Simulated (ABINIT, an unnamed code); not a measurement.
# KIO3 (R3): one start, several treatments of the self-energy, part 2 of 2

How much does the gap of KIO3 (R3) depend on the approximation to the self-energy?

ABINIT 10.8.3; PBEsol and many-body steps on it, plane waves. Known limits of the many-body steps: not at the basis limit; no spin-orbit coupling; coarse k mesh.

So far. Step 5 (G0W0, Engel-Farid plasmon pole): Against G0W0 in ABINIT (2×2×2 mesh, 78 bands, screening to 114.3 eV, Godby-Needs plasmon pole), the gap moves by +0.008 eV. Step 6 (G0W0, von der Linden-Horsch plasmon pole): Against G0W0 in ABINIT (2×2×2 mesh, 78 bands, screening to 114.3 eV, Godby-Needs plasmon pole), the gap moves by +0.121 eV.

## (7) One-shot COHSEX

This step: one-shot COHSEX on PBEsol, plane waves, norm-conserving pseudopotentials.

Contents of run.abi:

```
acell 3*1.0 Angstrom
rprim 
  3.155098949409 1.821597227778 2.678999402088
  -3.155098949409 1.821597227778 2.678999402088
  0.000000000000 -3.643194455506 2.678999402123
ntypat 3
znucl 19 53 8
natom 5
typat 1 2 3 3 3
xred 
  0.505789000000 0.505789000000 0.505789000000
  0.004742000000 0.004742000000 0.004742000000
  0.599984000000 0.035378000000 0.057337000000
  0.035378000000 0.057337000000 0.599984000000
  0.057337000000 0.599984000000 0.035378000000
pp_dirpath "pseudos"
pseudos "K.upf, I.upf, O.upf"
ecut 36
ngkpt 2 2 2
nshiftk 1
shiftk 0 0 0
kptopt 1
chksymbreak 0
istwfk *1
occopt 1
irdwfk 1
optdriver 4
nband 78
gwcalctyp 7
ecutsigx 36
symsigma 1
nkptgw 2
kptgw 
  0.5000000000 0.5000000000 0.5000000000
  0.0000000000 0.0000000000 0.0000000000
bdgw 
  16 19
  15 20
ecuteps 4.2
irdscr 1
indata_prefix "in"
outdata_prefix "out"
tmpdata_prefix "tmp"
```

Run with:

```sh
$ OMP_NUM_THREADS=1 mpirun -n 4 abinit run.abi > log
```

Numbers of over 12 decimals in the logs are rounded to 6 here.

Log:

```text
.Version 10.8.3 of ABINIT. v10.8.2 released Aug 2026.

 Symmetries : space group R3 (#146); Bravais hR (rhombohedral)
[... echo of the input left out ...]
== DATASET  1 ==================================================================
-   mpi_nproc: 4, omp_nthreads: 1 (-1 if OMP is not activated)

--- !DatasetInfo
iteration_state: {dtset: 1, }
dimensions: {natom: 5, nkpt: 4, mband: 78, nsppol: 1, nspinor: 1, nspden: 1, mpw: 6433, }
cutoff_energies: {ecut:  36.0, pawecutdg:  -1.0, }
[...]
Band     E0 <VxcDFT>   SigX SigC(E0)      Z dSigC/dE  Sig(E)    E-E0       E
[...]
19   8.373 -16.604 -10.953  -4.732   1.000   0.000 -15.685   0.918   9.292
       20   8.373 -16.604 -10.953  -4.732   1.000   0.000 -15.685   0.918   9.292

== END DATASET(S) ==============================================================
================================================================================

 -outvars: echo values of variables after computation  --------
           etotal      0.0000000000E+00
            nband          78
             nkpt           4
          spgroup         146
 [... the other variables as echoed above ...]

 Calculation completed.
```

Numbers from this step:

- quasiparticle gap on the points computed: 4.983 eV
- starting gap on the mesh: 2.457 eV
- k of the valence top: 0.5, 0.5, 0.5
- k of the conduction bottom: 0.5, 0.5, 0.5
- least direct quasiparticle gap on the computed points: 4.983 eV

Against G0W0 in ABINIT (2×2×2 mesh, 78 bands, screening to 114.3 eV, Godby-Needs plasmon pole), the gap moves by +0.788 eV.

## (8) One-shot Hartree-Fock

This step: one-shot Hartree-Fock on PBEsol, plane waves, norm-conserving pseudopotentials.

run.abi: that of step 7 with these lines changed.

```diff
@@ -27,4 +27,4 @@
 optdriver 4
-nband 78
-gwcalctyp 7
+nband 21
+gwcalctyp 5
 ecutsigx 36
@@ -38,4 +38,4 @@
   15 20
-ecuteps 4.2
-irdscr 1
+ixc_sigma 40
+fftgw 31
 indata_prefix "in"
```

Log:

```text
.Version 10.8.3 of ABINIT. v10.8.2 released Aug 2026.

 Symmetries : space group R3 (#146); Bravais hR (rhombohedral)
[... echo of the input left out ...]
== DATASET  1 ==================================================================
-   mpi_nproc: 4, omp_nthreads: 1 (-1 if OMP is not activated)

--- !DatasetInfo
iteration_state: {dtset: 1, }
dimensions: {natom: 5, nkpt: 4, mband: 21, nsppol: 1, nspinor: 1, nspden: 1, mpw: 6433, }
cutoff_energies: {ecut:  36.0, pawecutdg:  -1.0, }
[...]
Band     E0 <VxcDFT>   SigX SigC(E0)      Z dSigC/dE  Sig(E)    E-E0       E
[...]
19   8.373 -16.604 -10.953   0.000   1.000   0.000 -10.953   5.651  14.024
       20   8.373 -16.604 -10.953   0.000   1.000   0.000 -10.953   5.651  14.024

== END DATASET(S) ==============================================================
================================================================================

 -outvars: echo values of variables after computation  --------
           etotal      0.0000000000E+00
            nband          21
             nkpt           4
          spgroup         146
 [... the other variables as echoed above ...]

 Calculation completed.
```

Numbers from this step:

- quasiparticle gap on the points computed: 10.15 eV
- starting gap on the mesh: 2.457 eV
- k of the valence top: 0.5, 0.5, 0.5
- k of the conduction bottom: 0.5, 0.5, 0.5
- least direct quasiparticle gap on the computed points: 10.15 eV

Against G0W0 in ABINIT (2×2×2 mesh, 78 bands, screening to 114.3 eV, Godby-Needs plasmon pole), the gap moves by +5.957 eV.

## (9) Screening, 2×2×2 mesh, 78 bands, screening to 114.3 eV

This step: RPA screening on PBEsol, plane waves, norm-conserving pseudopotentials.

run.abi: that of step 8 with these lines changed.

```diff
@@ -26,16 +26,14 @@
 irdwfk 1
-optdriver 4
-nband 21
-gwcalctyp 5
-ecutsigx 36
-symsigma 1
-nkptgw 2
-kptgw 
-  0.5000000000 0.5000000000 0.5000000000
-  0.0000000000 0.0000000000 0.0000000000
-bdgw 
-  16 19
-  15 20
-ixc_sigma 40
-fftgw 31
+optdriver 3
+nband 78
+ecuteps 4.2
+inclvkb 2
+awtr 1
+symchi 1
+gwcalctyp 2
+nfreqre 16
+freqremax 40 eV
+nfreqim 8
+spmeth 1
+nomegasf 120
 indata_prefix "in"
```

Log:

```text
.Version 10.8.3 of ABINIT. v10.8.2 released Aug 2026.

 Symmetries : space group R3 (#146); Bravais hR (rhombohedral)
[... echo of the input left out ...]
== DATASET  1 ==================================================================
-   mpi_nproc: 4, omp_nthreads: 1 (-1 if OMP is not activated)

--- !DatasetInfo
iteration_state: {dtset: 1, }
dimensions: {natom: 5, nkpt: 4, mband: 78, nsppol: 1, nspinor: 1, nspden: 1, mpw: 6433, }
cutoff_energies: {ecut:  36.0, pawecutdg:  -1.0, }
electrons: {nelect:   3.40000000E+01, charge:   0.00000000E+00, occopt:   1.00000000E+00, tsmear:   1.00000000E-02, }

 SCREENING: Calculation of the susceptibility and dielectric matrices

 Based on a program developped by R.W. Godby, V. Olevano, G. Onida, and L. Reining.
 Incorporated in ABINIT by V. Olevano, G.-M. Rignanese, and M. Torrent.
.Using double precision arithmetic ; gwpc =  8

[... cell and pseudopotentials left out ...]
--------------------------------------------------------------------------------

 ==== K-mesh for the wavefunctions ====
 Number of points in the irreducible wedge :     4
[... list of points left out ...]
 Together with  3 symmetry operations and time-reversal symmetry
 yields     8 points in the full Brillouin Zone.

 ==== Q-mesh for the screening function ====
 Number of points in the irreducible wedge :     4
[... list of points left out ...]
 Together with  3 symmetry operations and time-reversal symmetry
 yields     8 points in the full Brillouin Zone.

 setmesh: FFT mesh size selected  =    32x   32x   32
          total number of points  =        32768

 vcoul_init : cutoff-mode = AUXILIARY_FUNCTION
 q-points for optical limit:   1
     1)      0.000010    0.000020    0.000030

- screening: taking advantage of time-reversal symmetry
- Maximum band index for partially occupied states nbvw = 17
- Remaining bands to be divided among processors   nbcw = 61
- Number of bands treated by each node ~15

 Number of electrons calculated from density =   34.0000; Expected =   34.0000
 average of density, n =  0.054537
 r_s =    1.6358
 omega_plasma =   22.5269 [eV]

 calculating chi0 at frequencies [eV] :
  1    0.000000E+00    0.000000E+00
  2    2.666667E+00    0.000000E+00
  3    5.333333E+00    0.000000E+00
[...]
23    0.000000E+00    5.737219E+01
 24    0.000000E+00    8.078067E+01

--------------------------------------------------------------------------------
  q-point number  1        q = ( 0.000000, 0.000000, 0.000000) [r.l.u.]
--------------------------------------------------------------------------------
[... chi0 elements left out ...]
  [... further frequencies ...]

 No. of calculated frequencies >  15, stop printing
 For q-point:  0.000010 0.000020 0.000030
  dielectric constant =   4.3083
  dielectric constant without local fields =   5.1019

  Average fulfillment of the sum rule on Im[epsilon] for q-point    1 :     48.96  [%]
[... wings left out ...]
  q-point number  2        q = ( 0.500000, 0.000000, 0.000000) [r.l.u.]
--------------------------------------------------------------------------------
[... chi0 elements left out ...]
  [... further frequencies ...]

 No. of calculated frequencies >  15, stop printing
  Average fulfillment of the sum rule on Im[epsilon] for q-point    2 :     57.90  [%]

 [... 2 further q-points ...]
```

Numbers from this step:

- ε∞ with local fields, on this mesh, along the program's q direction: 4.308
- the same without local fields: 5.102
- plasma frequency: 22.53 eV
- plane waves in the screening matrix: 251

## (10) G0W0, contour deformation

This step: G0W0 on PBEsol, plane waves, norm-conserving pseudopotentials.

run.abi: that of step 9 with these lines changed.

```diff
@@ -26,14 +26,16 @@
 irdwfk 1
-optdriver 3
+optdriver 4
 nband 78
+gwcalctyp 2
+ecutsigx 36
+symsigma 1
+nkptgw 2
+kptgw 
+  0.5000000000 0.5000000000 0.5000000000
+  0.0000000000 0.0000000000 0.0000000000
+bdgw 
+  16 19
+  15 20
 ecuteps 4.2
-inclvkb 2
-awtr 1
-symchi 1
-gwcalctyp 2
-nfreqre 16
-freqremax 40 eV
-nfreqim 8
-spmeth 1
-nomegasf 120
+irdscr 1
 indata_prefix "in"
```

Log:

```text
.Version 10.8.3 of ABINIT. v10.8.2 released Aug 2026.

 Symmetries : space group R3 (#146); Bravais hR (rhombohedral)
[... echo of the input left out ...]
== DATASET  1 ==================================================================
-   mpi_nproc: 4, omp_nthreads: 1 (-1 if OMP is not activated)

--- !DatasetInfo
iteration_state: {dtset: 1, }
dimensions: {natom: 5, nkpt: 4, mband: 78, nsppol: 1, nspinor: 1, nspden: 1, mpw: 6433, }
cutoff_energies: {ecut:  36.0, pawecutdg:  -1.0, }
[...]
Band     E0 <VxcDFT>   SigX SigC(E0)      Z dSigC/dE  Sig(E)    E-E0       E
[...]
20   8.373 -16.604 -10.953  -3.141   0.721  -0.388 -14.795   1.808  10.181
       20   0.000   0.000   0.000  -0.049   0.000   0.000  -0.036  -0.036  -0.036

== END DATASET(S) ==============================================================
================================================================================

 -outvars: echo values of variables after computation  --------
           etotal      0.0000000000E+00
            nband          78
             nkpt           4
          spgroup         146
 [... the other variables as echoed above ...]

 Calculation completed.
```

Numbers from this step:

- G0W0 gap on the points computed: 4.132 eV
- starting gap on the mesh: 2.457 eV
- k of the valence top: 0.5, 0.5, 0.5
- k of the conduction bottom: 0.5, 0.5, 0.5
- least direct G0W0 gap on the computed points: 4.132 eV

Against G0W0 in ABINIT (2×2×2 mesh, 78 bands, screening to 114.3 eV, Godby-Needs plasmon pole), the gap moves by −0.063 eV.

## (11) Side by side

```csv
run,mesh,bands,screening cutoff (eV),DFT gap (eV),gap on the mesh (eV),direct (eV),ε∞ used
"G0W0, Godby-Needs plasmon pole",2×2×2,78,114.3,2.457,4.195,4.195,4.29
"G0W0, Engel-Farid plasmon pole",2×2×2,78,114.3,2.457,4.203,4.203,4.29
"G0W0, von der Linden-Horsch plasmon pole",2×2×2,78,114.3,2.457,4.316,4.316,4.29
one-shot COHSEX,2×2×2,78,114.3,2.457,4.983,4.983,4.29
one-shot Hartree-Fock,2×2×2,-,-,2.457,10.152,10.152,-
"G0W0, contour deformation",2×2×2,78,114.3,2.457,4.132,4.132,4.31
```

## (12) Results

| Property | Result |
| --- | --- |
| G0W0, Godby-Needs plasmon pole | 4.195 eV |
| G0W0, Engel-Farid plasmon pole | 4.203 eV |
| G0W0, von der Linden-Horsch plasmon pole | 4.316 eV |
| one-shot COHSEX | 4.983 eV |
| one-shot Hartree-Fock | 10.152 eV |
| G0W0, contour deformation | 4.132 eV |
| known limits | not at the basis limit; no spin-orbit coupling; coarse k mesh |

What this shows: G0W0, Engel-Farid plasmon pole: +0.008 eV against G0W0, Godby-Needs plasmon pole. G0W0, von der Linden-Horsch plasmon pole: +0.121 eV against G0W0, Godby-Needs plasmon pole. One-shot COHSEX: +0.788 eV against G0W0, Godby-Needs plasmon pole. One-shot Hartree-Fock: +5.957 eV against G0W0, Godby-Needs plasmon pole. G0W0, contour deformation: −0.063 eV against G0W0, Godby-Needs plasmon pole. Bare exchange alone opens the gap to 10.15 eV; against G0W0, correlation takes back 5.96 eV. Static COHSEX lies above G0W0: it lacks the factor Z and overstates the Coulomb hole of the filled states. Bands and cutoff are finite, so the gap is not at the basis limit. The miss can reach some tenths of an eV and take either sign; the mesh is an error of its own. In the G0W0 runs levels were corrected at 2 k points alone, so a gap called «on the mesh» is the least over those, and an edge elsewhere would be missed. The 2×2×2 mesh is coarse for this cell, which bears on the long-range parts of exchange and screening. The many-body steps are scalar-relativistic: spin-orbit coupling is not in them.

[Paths, hosts, dates, memory and timing lines, banners, echoed tables and standing remarks are left out of the program output.]

[Logs are printed without paths, hosts, clocks, repeated set-up lines and the standing remarks that a program may print on its own settings, such as how far it seeks lower states.]

[Runs of the session that timed out or met a known fault of the program may be left out.]

[Hosts, paths, dates, database ids (printed as entryN), source tags and the programs' standing remarks are cut or masked in the printed files.]

[G0W0 gaps are taken among the corrected bands and points alone; a level outside them can change the order at an edge.]

[Where the unnamed code stands beside ABINIT at settings called matched, ABINIT's density can come from a denser mesh and the files from another edition; pairs whose starting gaps differed by over 0.03 eV were left out, so agreement reads better than it is.]
